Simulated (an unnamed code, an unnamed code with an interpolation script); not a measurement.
Planning a run of the unnamed code on K2SnCl6 (Fm-3m). The input:

```yaml
crystal:
  lattice:
    - [0.0, 4.9915, 4.9915]
    - [4.9915, 0.0, 4.9915]
    - [4.9915, 4.9915, 0.0]
  atoms:
    - { symbol: K, position: [0.25, 0.25, 0.25] }
    - { symbol: K, position: [0.75, 0.75, 0.75] }
    - { symbol: Sn, position: [0.0, 0.0, 0.0] }
    - { symbol: Cl, position: [0.755, 0.245, 0.245] }
    - { symbol: Cl, position: [0.245, 0.755, 0.245] }
    - { symbol: Cl, position: [0.245, 0.755, 0.755] }
    - { symbol: Cl, position: [0.755, 0.245, 0.755] }
    - { symbol: Cl, position: [0.245, 0.245, 0.755] }
    - { symbol: Cl, position: [0.755, 0.755, 0.245] }
kpoints:
  mp_grid: { grid: [4, 4, 4] }
hamiltonian:
  xc: pbesol
  pseudopotentials: { kind: paw, paw: { folder: soft_1 }, xc_functional: pbe }
scf:
  occupations: { method: fixed }
  n_extra_bands: 132
output:
  wannier:
    kmesh: [4, 4, 4]
    projections:
      - { species: Cl, l: p, shell: 3 }
      - { species: K, l: s, shell: 4 }
      - { species: Sn, l: p, shell: 5 }
    minimise: true
    write_hr: true
    seedname: w
    conv_tol: 1.0e-06
    max_iter: 20000
    stability_check: false
    disentanglement:
      window: [-0.33, 16.58]
      frozen_window: [-0.33, 8.43]
      conv_tol: 1.0e-08
```

The database entry behind the starting cell is an old determination (1935), so it need not match the best structure at ambient conditions.

```sh
dft run input.yaml --threads 2 --pin off --max-ram 92160MiB --backend cuda --events-out ev --progress --plain --runs-dir out --devices 1 --max-vram 13GiB
```

**Question.** Estimate wall time and host memory on 1 × NVIDIA H100 80GB HBM3 (shared by 6 runs) with 2 threads of AMD EPYC 7R13 (Zen 3), shared host.

It took 36 s; on shared hardware allow 18 s to 73 s. Peak host memory was 1.2 GiB.

[Paths, hosts, dates, memory and timing lines, banners, echoed tables and standing remarks are left out of the program output.]

[Logs are printed without paths, hosts, clocks, repeated set-up lines and the standing remarks that a program may print on its own settings, such as how far it seeks lower states.]

[Runs of the session that timed out or met a known fault of the program may be left out.]

[Hosts, paths, dates, database ids (printed as entryN), source tags and the programs' standing remarks are cut or masked in the printed files.]
